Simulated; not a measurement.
# V_Li (−1) in a 64-atom cell of LiLaO2 (P2_1/c), part 2 of 2

Wanted: the geometry of V_Li at charge −1 in LiLaO2 (P2_1/c), and the states that it brings. We take a cell of 64 host atoms with 1 Li taken out.

Plane-wave PAW DFT, PBEsol; relaxation and single points of a defect supercell at fixed charge in a uniform background.

So far: Set-up; Relaxing the atoms, PBEsol.

### 3. Single point on the relaxed structure

Level of this step: plane-wave PAW DFT, PBEsol; single point of a charged defect supercell on the structure relaxed with PBEsol.

The relaxed structure is kept and the sampling changed to a 2×2×2 shifted mesh. This run also reports how far each state near the gap is spread.

The sampling is now a 2×2×2 shifted mesh.

Contents of qm1.point/input.yaml:

```yaml
crystal:
  checkpoint: "../qm1.relax.run"
  host: checkpoint
total_charge: -1
basis:
  ecutwfc: 420
  xc_grid: 2
hamiltonian:
  xc: pbesol
kpoints:
  mp_grid: { grid: [2, 2, 2], shift: [0.5, 0.5, 0.5] }
scf:
  occupations: { method: fermi_dirac, width: 0.01 }
  max_iter: 100
output:
  forces: true
  eigenvalues: true
  charged_corrections:
    epsilon: [4.5, 4.58, 4.51]
    static_epsilon: [[20.94, 0.0, 1.74], [0.0, 19.87, 0.0], [1.74, 0.0, 23.55]]
    defect_position: [0.664295, 0.67611, 0.652774]
  eigenstates: { localisation: true }
  populations: true
  band_densities: [{ bands: [v1, v1] }, { bands: [c1, c1] }]
  write_density: true
  write_potential: true
  volumetric_format: npy
  elf: true
checkpoint:
  read: "../qm1.relax.run"
  write: "../qm1.point.run"
  compress: false
  write_wavefunctions: false
  write_every: 100000
```

Started as:

```sh
dft run input.yaml --threads 4 --pin off --max-ram 7536MiB --backend cpu --events-out ev --progress --plain --runs-dir out
```

Numbers of over 12 decimals in the logs are rounded to 6 here.

The log of the run:

```text
[...]
crystal.checkpoint: the structure is that of <dir>, a `relax` run, at its step 7: its result, under pbesol at a charge of -1 e; 63 atoms read, 0 with a starting moment; crystal.structure_sha256 for this input is
La: projections on atomic orbitals take those of the free atom [Kr 4d10] 4f0 5s2 5p6 5d1 6s2, of charge +0.00 (hamiltonian.pseudopotentials.projection_atoms); the dataset's partial waves leave at most 1.9e-5 of an orbital's norm unspanned inside its sphere
[...]
Crystal: 63 atoms, lattice volume = 819.245 Å³
Basis set: ecut = 420 eV, 16015 PW (Γ), exchange–correlation on 150×128×150 points (8 copies of the dense FFT grid, shifted against one another)
Bands: 270, of which v1, the nominal top of the filled ones, is band 207 counted from 1 (206 counted from 0)
Symmetry: 1 space group operations
[...]
k-points: 4 of 8 (time reversal used)
[...]
Stability of the state it starts from, as read at its close in the unpolarized treatment: not read negative (Ritz values of 1 − χ₀K, real part plus size of imaginary part, from 1.0 to 1.3, by its mixing steps under no symmetry)
[...]
iter 1 solved again at ethr=1.50e-7 eV; its pass at ethr=3.10e-3 eV (dr2=6.20e-4 eV) is discarded
[...]
SCF iter   6: F=-119661.498599 eV  HF=-119661.498599 eV  |F-HF|=1.79e-9  |Δ(HF+E_count)|=   4.20e-8  Δρ=7.97e-7  dr2=7.48e-9  ethr=2.42e-11  ⟨swp⟩=17.0  Hψ=7318  notcnv=0
SCF 1 converged in 6 iterations: F = -119661.498599 eV  dr2 = 7.48e-9
[...]
SCF converged after 6 iterations
Free energy (F): -119661.498599 eV
[...]
Internal energy: -119661.498599 eV  (E = F + TS)
E sigma→0 (E₀):  -119661.498599 eV
Fermi energy:    10.526328 eV
[...]
--- Forces (eV/Å), atoms counted from 1 ---
  atom   1  Li     0.00031617    -0.00103340    -0.00114612
  atom   2  Li    -0.00041477     0.00094072    -0.00261337
  [... 16 atoms left out ...]
  atom  19  La    -0.00140695    -0.00716361    -0.00252436
  [... 6 atoms left out ...]
  atom  26  La    -0.00295401     0.00454296     0.00268624
  atom  27  La    -0.00599975     0.00277328     0.00294603
  [... 3 atoms left out ...]
  atom  31  La    -0.00425635     0.00129018    -0.00365435
  [... 7 atoms left out ...]
  atom  39  O      0.00280381    -0.00637842    -0.00202284
  [... 3 atoms left out ...]
  atom  43  O      0.00000740     0.00483995     0.00033306
  [... 7 atoms left out ...]
  atom  51  O     -0.00327111     0.00006267    -0.00195725
  [... 3 atoms left out ...]
  atom  55  O      0.00694549     0.00118492     0.00402114
  atom  56  O      0.00369748     0.00271040     0.00140353
  [... 7 atoms left out ...]
  max |Σ_I F_I| component: 1.07e-5 eV/Å
--- Charged-cell corrections in eV (Makov–Payne, q = -1.000 e, ε = [4.500, 4.580, 4.510] of the electrons, [[20.940, 0.000, 1.740], [0.000, 19.870, 0.000], [1.740, 0.000, 23.550]] with the ions) ---
[...]
F Makov-Payne    = n/a  (the rows are of the electrons' constant alone; dft place-levels tells what screens the charge)
[...]
--- Band table (eV) ---
[...]
[... further k-points left out ...]
--- Löwdin populations: 63 sites ---
  site symbol       q [e]
     0     Li      2.2576
     1     Li      2.2592
  [... 16 atoms left out ...]
    18     La     10.2558
  [... 6 atoms left out ...]
    25     La     10.2321
    26     La     10.2029
  [... 3 atoms left out ...]
    30     La     10.1726
  [... 7 atoms left out ...]
    38      O      6.5706
  [... 3 atoms left out ...]
    42      O      6.5921
  [... 7 atoms left out ...]
    50      O      6.6309
  [... 3 atoms left out ...]
    54      O      6.6514
    55      O      6.7264
  [... 7 atoms left out ...]
  spilling = 0.004427 (of n_electrons = 414.000000)
--- Band densities, each state counted as filled ---
  window                                       electrons  max residual (eV)  cut levels
  bands: [v1, v1]                               2.000000             2.3e-9           0
  bands: [c1, c1]                               2.000000             1.4e-4           0
```

Wall time 83 s (4 threads of Arm Neoverse V1, shared host); peak memory 4.1 GiB.

Under PBEsol at a 2×2×2 shifted mesh the largest force component on this structure is 0.01 eV/Å.

States next to the filling edge at the first k-point, on the run's own zero (eigenstates.tsv). The participation number counts the atoms that a state is spread over, of 63; bands count from 0.

| spin | band | energy (eV) | occupation | participation | largest share on | share |
| --- | --- | --- | --- | --- | --- | --- |
| both | 201 | 8.282 | 2.00 | 33.8 | O52 | 0.07 |
| both | 202 | 8.300 | 2.00 | 29.9 | O40 | 0.06 |
| both | 203 | 8.319 | 2.00 | 23.4 | O51 | 0.14 |
| both | 204 | 8.354 | 2.00 | 23.1 | O43 | 0.12 |
| both | 205 | 8.460 | 2.00 | 31.5 | O47 | 0.06 |
| both | 206 | 8.490 | 2.00 | 27.6 | O49 | 0.07 |
| both | 207 | 12.604 | 0.00 | 38.0 | La25 | 0.06 |
| both | 208 | 12.639 | 0.00 | 40.2 | La30 | 0.05 |
| both | 209 | 12.662 | 0.00 | 35.0 | La27 | 0.07 |
| both | 210 | 12.704 | 0.00 | 38.4 | La19 | 0.05 |
| both | 211 | 12.815 | 0.00 | 31.6 | La18 | 0.07 |

Under PBEsol at the first k-point of a 2×2×2 shifted mesh, the highest filled state is spread over 28 of 63 atoms, and the lowest empty one, 4.11 eV above it, is spread over 38 of 63 atoms.

Valence electrons by atom (Löwdin), nearest atoms first, with the excess over far atoms of the same element, which can also hold differences between inequivalent host sites (the log counts sites from 0):

| atom | distance from the centre (Å) | electrons | excess |
| --- | --- | --- | --- |
| O51 | 2.13 | 6.631 | -0.077 |
| O55 | 2.17 | 6.651 | -0.057 |
| O43 | 2.23 | 6.592 | -0.116 |
| O39 | 2.28 | 6.571 | -0.138 |
| La31 | 2.53 | 10.173 | -0.096 |
| La27 | 2.80 | 10.203 | -0.065 |
| O56 | 2.93 | 6.726 | 0.018 |
| La26 | 3.06 | 10.232 | -0.036 |

Smooth density of the highest filled band in the bc plane at fractional x = 0.664, through the centre, with atoms of Li and La and O within 0.45 Å of it.

Ten steps, logarithmic in the rise over the least value, from '_' (0.000 Å⁻³) to '@' (0.060 Å⁻³), each cell a mean:
```
..______..::----..____________________..::--::..__....
::..______....____....::....________::==++++--..__..::
::..____________..--====--::..____..--**##**--..__..--
::..__________..--**##**====::____..--++**++::__..::::
________..____::==##%%++++--..____..--====::..__..::..
....::----::__..--++==----..______..::::..______..____
--==**##++--____..........__________________________..
++**%%%%++::..__....______________________________..--
====++==::....::::::..____________________________..--
........____..::::..____________________..::::..__....
________..::..::::__......____________::==**++--..____
________....__....__......__________..++##%%**--..____
____________..::::........::....____::++##**==..______
..________..==**++==..__::--::::....::--==--..__......
::..______==%%@@##++::..------::..__......__::--==----
--..__....**@@@@##--..::==--::..__________::==####====
::____..::++**++--....::--..____....____..--**%%%%==--
______..........______........::--==--....--++**==::..
________________________..::--++%%##++::..::::::..____
______________________..::--==%%@@##==::..........____
______________________..::--==****==::..::::--::..____
______________....______....::::::..____::----..__....
__________..--==--..________________..::----::....::::
__________--++++--..________________........____......
```
Columns run along b (9.6 Å), rows up along c (11.0 Å). Atoms in or near the plane, at fractional coordinates: Li at (0.18, 0.16), La at (0.25, 0.56), La at (0.75, 0.07), La at (0.00, 0.88), La at (0.51, 0.40), O at (0.05, 0.66), O at (0.55, 0.16), O at (0.70, 0.84), O at (0.43, 0.85), O at (0.94, 0.35).

Smooth density of the lowest empty band in the bc plane at fractional x = 0.664, through the centre, with atoms of Li and La and O within 0.45 Å of it.

Ten steps, logarithmic in the rise over the least value, from '_' (0.00 × 1e-2 Å⁻³) to '@' (1.48 × 1e-2 Å⁻³), each cell a mean:
```
####**==::..::::::::==##%%%%%%####**==++**++==....==**
%%##++----------::..--==++++******++--::--::::..::++%%
@@%%****++====--::__::++++----======++****--::--==##@@
@@%%%%##**==--..__..**@@%%==..::--==**##++..::--==##@@
****##**++--::__..--**%%##==::::--====--..__..--++####
--++****++--::--------====----::::::::..__..--++####**
::**%%##====++++==--==++====--::::........::==******++
**%%%%====**##########**++--::......____..--==++**++++
**%%**::==**##%%%%####++--..______________::--++++++==
++++++++****##%%%%**==::....__________....::--====::--
%%%%%%%%%%%%%%%%##++::..::::::..::::--======--::--**##
@@@@%%@@%%%%%%%%**==----------========++++==::::**%%@@
%%%%%%%%##****++==--::--==++******==------::..--**##%%
**######**==--::....::==**%%%%##++::::::::::..::==++**
--==++++======::::::--++%%@@@@%%**++==----::____==**++
--..::--==**++--::----++%%%%%%%%##**++--::..__--%%@@##
--::--==++++==::::--++##%%**++******==--....::==##%%**
----======--....--++**##**==--++##**==--::----::--====
--========::::--==++****++::++####**====++++==========
::------::::::--==++++++==++%%@@##====**######****==--
..::::..::::....::--==----++%%%%++--++**##%%##**++--..
::::..::--------::::::::--==++==++**######%%##++::..__
--------====++==::..--++##%%%%####%%%%##%%@@##==....::
++++++++======--....++##%%@@%%%%%%%%####@@@@##--..--==
```
Columns run along b (9.6 Å), rows up along c (11.0 Å). Atoms in or near the plane, at fractional coordinates: Li at (0.18, 0.16), La at (0.25, 0.56), La at (0.75, 0.07), La at (0.00, 0.88), La at (0.51, 0.40), O at (0.05, 0.66), O at (0.55, 0.16), O at (0.70, 0.84), O at (0.43, 0.85), O at (0.94, 0.35).

Electrostatic potential energy in the bc plane at fractional x = 0.664, through the centre, with atoms of Li and La and O within 0.45 Å of it. With pseudopotentials it is smooth inside the atoms' cores, unlike the true potential.

Ten even steps from '0' (-34 eV) to '9' (14 eV), each cell a mean:
```
556899899888899999888899986
003799999999999999987899741
203799999998899999842597402
015899999842489999734786202
368999999622699999989987311
888899999878999999999998766
953389988889999999999999889
720388754568999999999999999
755887300047999999999999999
999974000058999999999999888
999873000479999999999998778
999875445789987789987888788
999988888998642368988998889
999999999985100047999999999
999997458862042048999999889
999984359861000379999997437
999997799874235799999995248
999999999988788989999998899
999987789999997326999888899
999742479999994016986445789
998622589999986579851001689
999767899988899998610002689
999999889887889998510015899
888998789877889998754468999
```
Columns run along b (9.6 Å; values clipped at the 3rd and 97th percentile), rows up along c (11.0 Å). Atoms in or near the plane, at fractional coordinates: Li at (0.18, 0.16), La at (0.25, 0.56), La at (0.75, 0.07), La at (0.00, 0.88), La at (0.51, 0.40), O at (0.05, 0.66), O at (0.55, 0.16), O at (0.70, 0.84), O at (0.43, 0.85), O at (0.94, 0.35).

From the caveats of place-levels on the PBEsol run of this state at a 2×2×2 shifted mesh, each cut to its opening words:

- charge −1: it parts from the run at its places by a charge that spreads by about 3.5 Å along one vector (1.3 Å or more is wide), by its potential at epsilon [4.5, 4.58, [...]
- charge −1: its displacements don't fall off away from the defect: farther atoms stand 0.036 Å off the host's places

### 4. Summary of results

```
charge                                                                 : −1
total moment                                                           : none, the run has no spin polarisation
energy gained in the first finished relaxation of this state as set up : 1.38 eV, from the randomly displaced start
largest displacement from the ideal sites                              : 0.23 Å
atoms nearest to the centre                                            : O 2.13, O 2.17, O 2.23, O 2.28, La 2.53, La 2.80 Å
highest filled state at the first k-point                              : spread over 28 of 63 atoms
lowest empty state at the first k-point                                : 4.11 eV above it, spread over 38 of 63 atoms
```

In words: At charge −1 the cell relaxes by 1.38 eV from its start (a figure that depends in part on that start) in its first finished relaxation; after the last one (PBEsol) atoms stand up to 0.23 Å from the ideal sites; at the first k-point the highest filled state is spread over 28 of 63 atoms and the lowest empty one lies 4.11 eV above it. place-levels (PBEsol) holds charge −1 at 0 μB, and puts (0/−1) at 0.00 eV above the valence top, with a gap of 3.74 eV. The energy fell by 1.379 eV from the randomly displaced start; against the sites as typed, O51 ends farthest off, by 0.23 Å, once the mean shift is taken out. Against a neutral run at the same places, place-levels reads the difference in charge as wide (3.53 Å where it is widest against the cell, wide from 1.27 Å); the carrier so read can be that of either run. Limits: PBEsol makes the gap too small and tends to spread out bound carriers; spin–orbit coupling, which can matter with heavy atoms, is left out.

[Logs are printed without paths, hosts, clocks, repeated set-up lines and the standing remarks that a program may print on its own settings, such as how far it seeks lower states.]

[Hosts, paths, dates, database ids (printed as entryN), source tags and the programs' standing remarks are cut or masked in the printed files.]

[A defect's name tells the site on which it was built; relaxed atoms can leave that site.]

[For some hosts the program warned that the k-mesh of the response run may be too coarse for force constants and the static dielectric constant; such warnings are not shown here.]
